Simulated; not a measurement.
# The substitutional impurity Se_O in MgO (Fm-3m) at charge +1, part 2 of 2

Wanted: the geometry of Se_O at charge +1 in MgO (Fm-3m), and the states that it brings. We take a cell of 54 host atoms with 1 O taken out and 1 Se put in.

Plane-wave PAW DFT, r2SCAN; relaxation and single points of a defect supercell at fixed charge in a uniform background.

So far: Starting point; Relaxation, r2SCAN.

## (3) Single point on the relaxed structure

Level of this step: plane-wave PAW DFT, r2SCAN; single point of a charged defect supercell on the structure relaxed with r2SCAN; PAW set soft_1.

Defect states can disperse in a cell of this size, so the energy is taken again at a 2×2×2 shifted mesh, on the relaxed structure. This run also reports how far each state near the gap is spread, and the spin density at the nuclei.

The sampling is now a 2×2×2 shifted mesh.

Input file qp1_M1.point/input.yaml:

```yaml
crystal:
  checkpoint: "../qp1_M1.relax.run"
  host: checkpoint
total_charge: 1
basis:
  ecutwfc: 500
  xc_grid: 2
hamiltonian:
  xc: r2scan
  pseudopotentials: { kind: paw, paw: { folder: soft_1 } }
kpoints:
  mp_grid: { grid: [2, 2, 2], shift: [0.5, 0.5, 0.5] }
magnetization:
  spin_polarized: true
  initial_magnetization: 1
  spin_locking: { lock_magnetization: hard }
scf:
  occupations: { method: fermi_dirac, width: 0.01 }
  max_iter: 100
output:
  forces: true
  eigenvalues: true
  charged_corrections:
    epsilon: 3.24
    static_epsilon: 10.37
    defect_position: [0.5, 0.5, 0.5]
  eigenstates: { localisation: true }
  populations: true
  efg: {}
checkpoint:
  read: "../qp1_M1.relax.run"
  write: "../qp1_M1.point.run"
  compress: false
  write_wavefunctions: false
  write_every: 100000
```

Launch:

```bash
dft run input.yaml --threads 4 --pin off --max-ram 7536MiB --backend cpu --events-out ev --progress --plain --runs-dir out
```

Numbers of over 12 decimals in the logs are rounded to 6 here.

Output:

```text
[...]
crystal.checkpoint: the structure is that of <dir>, a `relax` run, at its step 7: its result, under r2scan at a charge of 1 e; 54 atoms read, 0 with a starting moment; crystal.structure_sha256 for this input is
[...]
Crystal: 54 atoms, lattice volume = 502.776 Å³
Basis set: ecut = 500 eV, 12675 PW (Γ), exchange–correlation on 144×144×144 points (8 copies of the dense FFT grid, shifted against one another)
Bands: 275, of which v1, the nominal top of the filled ones, is band 221 counted from 1 (220 counted from 0)
Symmetry: 1 space group operations
[...]
k-points: 4 of 8 (time reversal used)
[...]
Stability of the state it starts from, as read at its close in the collinear treatment: not read, because the mixer in use, unlike msr1, does not test its closes by its own steps (another_mixer); its run was given moments
Starting moments: Σ|m| = 1 μB on 54 of 54 sites; this step starts from the density that it was given
[...]
SCF iter  14: F=-72367.842740 eV  HF=-72367.842740 eV  |F-HF|=9.60e-10  |Δ(HF+E_count)|=   6.26e-9  Δρ=5.16e-7 (↑5.16e-7 ↓5.08e-7)  dr2=2.22e-9  dr2_τ=3.90e-11  dr2_m=5.90e-11  M=1.000 μB ∫|m|=1.126 μB  ethr=2.72e-12  ⟨swp⟩=3.6  Hψ=6141  notcnv=0
SCF 1 converged in 14 iterations: F = -72367.842740 eV  dr2 = 2.22e-9
[...]
this state was not tested for a lower state beside it, because the mixer in use, unlike msr1, does not test its closes by its own steps (another_mixer; see scf.mixing.algorithm and scf.lower_state_search)
SCF converged after 14 iterations
Magnetization: 1.0000 μB (221.0000 up, 220.0000 down)
Absolute magnetization: 1.1151 μB (∫|ρ↑−ρ↓|, with the PAW one-centre terms)
[...]
Per-site moments (μB) at R_I (Å): [(-2.145091066124464e-5, 0.845851), (0.00378614, 0.860816), (1.960227154823292e-5, 0.851924), [... 51 left out ...]
Free energy (F): -72367.842740 eV
[...]
Internal energy: -72367.842352 eV  (E = F + TS)
E sigma→0 (E₀):  -72367.842546 eV
Entropy (-TS):   -0.000388 eV (-0.007 meV/atom)
Fermi energy:    8.722645 (↑ 11.430606, ↓ 8.722645) eV
[...]
--- Forces (eV/Å), atoms counted from 1 ---
  atom   1  Mg     0.00037317     0.00026823    -0.00129018
  atom   2  O     -0.02688635     0.09220128    -0.06675278
  [... 9 atoms left out ...]
  atom  12  O      0.13412366    -0.01806460    -0.10911952
  [... 15 atoms left out ...]
  atom  28  Se    -0.00920663    -0.00662577     0.00816610
  atom  29  Mg     0.19591797    -0.04474588     0.13543027
  [... 2 atoms left out ...]
  atom  32  O      0.06269156    -0.02785148    -0.06027590
  atom  33  Mg    -0.11978508    -0.07256514    -0.04073218
  [... 1 atom left out ...]
  atom  35  Mg    -0.07773707     0.13315958    -0.19608933
  [... 8 atoms left out ...]
  atom  44  O     -0.13710120     0.01707397     0.10880364
  atom  45  Mg     0.07882434    -0.13431591     0.19344551
  [... 1 atom left out ...]
  atom  47  Mg     0.12065768     0.07652796     0.03510438
  [... 3 atoms left out ...]
  atom  51  Mg    -0.18756817     0.05126081    -0.13573469
  [... 3 atoms left out ...]
  max |Σ_I F_I| component: 3.62e-2 eV/Å
--- PAW observables at the nuclei: V_zz in 10²¹ V/m², potentials from the cell's mean, atoms counted from 1 ---
  [... 22 lines on atoms farther from the defect left out ...]
  atom  12  O  V_zz =    +1.883132   η = 0.8792   by run symmetry: allowed
            electrostatic potential = -624.530273 V   contact ρ = 2154.191796 e/Å³   contact ρ_s (e/Å³): all electrons +0.160398, valence +0.336249
  [... 30 lines on atoms farther from the defect left out ...]
  atom  28  Se V_zz =   +24.645266   η = 0.8095   by run symmetry: allowed
[...]
atom  29  Mg V_zz =    -1.723485   η = 0.0589   by run symmetry: allowed
[...]
atom  32  O  V_zz =    -1.332963   η = 0.8182   by run symmetry: allowed
[...]
atom  33  Mg V_zz =    -1.873665   η = 0.0287   by run symmetry: allowed
[...]
atom  35  Mg V_zz =    -1.809348   η = 0.0482   by run symmetry: allowed
[...]
atom  44  O  V_zz =    +1.870699   η = 0.8803   by run symmetry: allowed
[...]
atom  45  Mg V_zz =    -1.793882   η = 0.0416   by run symmetry: allowed
[...]
atom  47  Mg V_zz =    -1.877422   η = 0.0279   by run symmetry: allowed
[...]
atom  51  Mg V_zz =    -1.708590   η = 0.0588   by run symmetry: allowed
[...]
--- Charged-cell corrections in eV (Makov–Payne, q = +1.000 e, ε = 3.240 of the electrons, 10.370 with the ions) ---
[...]
E_corr1          = +0.807157  (monopole, q²α_M/2εL)
  F Makov-Payne    = n/a  (the rows are of the electrons' constant alone; dft place-levels tells what screens the charge)
[...]
--- Band table (eV; the first three rows and the last of 8) ---
[...]
[... further k-points left out ...]
--- Löwdin populations: 54 sites ---
  site symbol       q [e]    m [muB]
     0     Mg      8.4178    -0.0001
     1      O      7.4171     0.0042
  [... 9 atoms left out ...]
    11      O      7.3595     0.1040
  [... 15 atoms left out ...]
    27     Se     17.0299     0.4645
    28     Mg      8.4338    -0.0026
  [... 2 atoms left out ...]
    31      O      7.3735     0.0847
    32     Mg      8.4351    -0.0025
  [... 1 atom left out ...]
    34     Mg      8.4341    -0.0025
  [... 8 atoms left out ...]
    43      O      7.3599     0.1032
    44     Mg      8.4341    -0.0025
  [... 1 atom left out ...]
    46     Mg      8.4351    -0.0025
  [... 3 atoms left out ...]
    50     Mg      8.4338    -0.0026
  [... 3 atoms left out ...]
  spilling = 0.008215 (of n_electrons = 441.000000)
```

Wall time 3.5 min (4 threads of Arm Neoverse V1, shared host); peak memory 4 GiB.

Under r2SCAN at a 2×2×2 shifted mesh the largest force component on this structure is 0.20 eV/Å, so it isn't at rest in these settings.

States next to the filling edge at the first k-point, on the run's own zero (eigenstates.tsv). The participation number counts the atoms that a state is spread over, of 54; bands count from 0.

```csv
spin,band,energy (eV),occupation,participation,largest share on,share
down,213,7.617,1.00,17.6,O16,0.09
down,214,7.686,1.00,20.1,O54,0.09
down,215,7.694,1.00,19.3,O2,0.10
down,216,7.879,1.00,22.0,O48,0.08
down,217,7.882,1.00,24.7,O8,0.06
down,218,8.466,1.00,6.0,Se28,0.36
down,219,8.765,0.01,6.3,Se28,0.34
down,220,9.002,0.00,5.5,Se28,0.37
down,221,14.384,0.00,53.2,O14,0.02
down,222,16.200,0.00,52.9,O2,0.03
down,223,16.689,0.00,47.9,Se28,0.04
up,215,7.649,1.00,20.9,O2,0.09
up,216,7.832,1.00,23.2,O48,0.07
up,217,7.851,1.00,23.7,O8,0.07
up,218,8.341,1.00,6.2,Se28,0.35
up,219,8.412,1.00,7.7,Se28,0.29
up,220,8.493,1.00,7.1,Se28,0.31
up,221,14.368,0.00,53.2,O14,0.02
up,222,16.186,0.00,52.8,O2,0.03
up,223,16.675,0.00,47.4,Se28,0.04
up,224,16.702,0.00,41.6,Se28,0.06
up,225,16.705,0.00,40.7,Se28,0.06
```

Löwdin populations of the atoms near the centre, and their excess over far atoms of the same element, which can also hold differences between inequivalent host sites (the log counts sites from 0):

```csv
atom,distance from the centre (Å),electrons,excess
Se28,0.01,17.030,-
Mg33,2.32,8.435,0.004
Mg35,2.33,8.434,0.003
Mg47,2.33,8.435,0.004
Mg51,2.34,8.434,0.002
Mg45,2.34,8.434,0.003
Mg29,2.35,8.434,0.002
O12,2.97,7.359,-0.063
```

The largest moments in the atoms' spheres: Se28 0.26, O12 0.10, O44 0.10, O24 0.08, O32 0.08, O16 0.04 μB.

Contact couplings A = (2/3) μ0 ge μB gN μN ρs / (2S h), for each element's most abundant magnetic isotope:

```csv
atom,isotope,distance from the centre (Å),contact spin density (e/Å³),A (MHz)
Se28,77Se,0.01,0.713,90.5
O12,17O,2.97,0.160,-14.4
O44,17O,2.97,0.159,-14.3
O24,17O,3.00,0.120,-10.8
O32,17O,2.99,0.119,-10.7
O26,17O,3.00,0.0471,-4.2
O30,17O,3.00,0.0471,-4.2
O40,17O,3.03,0.0442,-4.0
O16,17O,3.01,0.0441,-4.0
Mg13,25Mg,4.70,-0.0282,1.1
```

From the caveats of place-levels on the r2SCAN run of this state at a 2×2×2 shifted mesh, each cut to its opening words:

- charge +1 (1 μB): it parts from the run at its places by a charge that spreads by about 1.7 Å along one vector (1.3 Å or more is wide), by its potential at epsilon 3.24, taken [...]
- charge +1 (1 μB): its alignment with the host at atomic sites is doubtful: the cell is too small to show whether the defect's potential has decayed: take a larger one
- charge +1 (1 μB): the host's ions (past the first shell or, of a walk that freed a part, those that it held) aren't shown at rest: they stand up to 0.053 Å off their sites, 0.92 [...]
- charge +1 (1 μB): flagged: stability check not made

## (4) Results

| Quantity | Value |
| --- | --- |
| charge | +1 |
| total moment | 1.00 μB, locked in the input |
| energy gained in the first finished relaxation of this state as set up | 5.08 eV, from the randomly displaced start |
| largest displacement from the ideal sites | 0.25 Å |
| neighbours of Se28 | Mg 2.33, Mg 2.33, Mg 2.34, Mg 2.34, Mg 2.34, Mg 2.34 Å |
| correction by place-levels, image charge and alignment (r2SCAN) | 0.65 eV |
| move of Se28 off its site | 0.00 Å |
| states at the filling edge | highest filled above lowest empty |
| largest moment in an atom's sphere | 0.26 μB on Se28 |

At charge +1 the cell relaxes by 5.08 eV from its start (a figure that depends in part on that start) in its first finished relaxation; after the last one (r2SCAN) atoms stand up to 0.25 Å from the ideal sites. place-levels (r2SCAN) holds charge +1 at 1 μB, and puts (+1/0) at 0.52 eV above the valence top, with a gap of 5.68 eV. The energy fell by 5.076 eV from the randomly displaced start; against the sites as typed, Mg29 ends farthest off, by 0.25 Å, once the mean shift is taken out. Against a neutral run at the same places, place-levels reads the difference in charge as wide (1.67 Å where it is widest against the cell, wide from 1.26 Å); the carrier so read can be that of either run. Under r2SCAN at a 2×2×2 shifted mesh, the highest filled level lies above the lowest empty one, over k-points or spin channels, under a smearing of 0.01 eV. What this leaves open: the images are only 8.9 Å apart; r2SCAN makes the gap too small and tends to spread out bound carriers; force components of up to 0.20 eV/Å remain in a run at the final settings.

[Logs are printed without paths, hosts, clocks, repeated set-up lines and the standing remarks that a program may print on its own settings, such as how far it seeks lower states.]

[Hosts, paths, dates, database ids (printed as entryN), source tags and the programs' standing remarks are cut or masked in the printed files.]

[A defect's name tells the site on which it was built; relaxed atoms can leave that site.]

[For some hosts the program warned that the k-mesh of the response run may be too coarse for force constants and the static dielectric constant; such warnings are not shown here.]
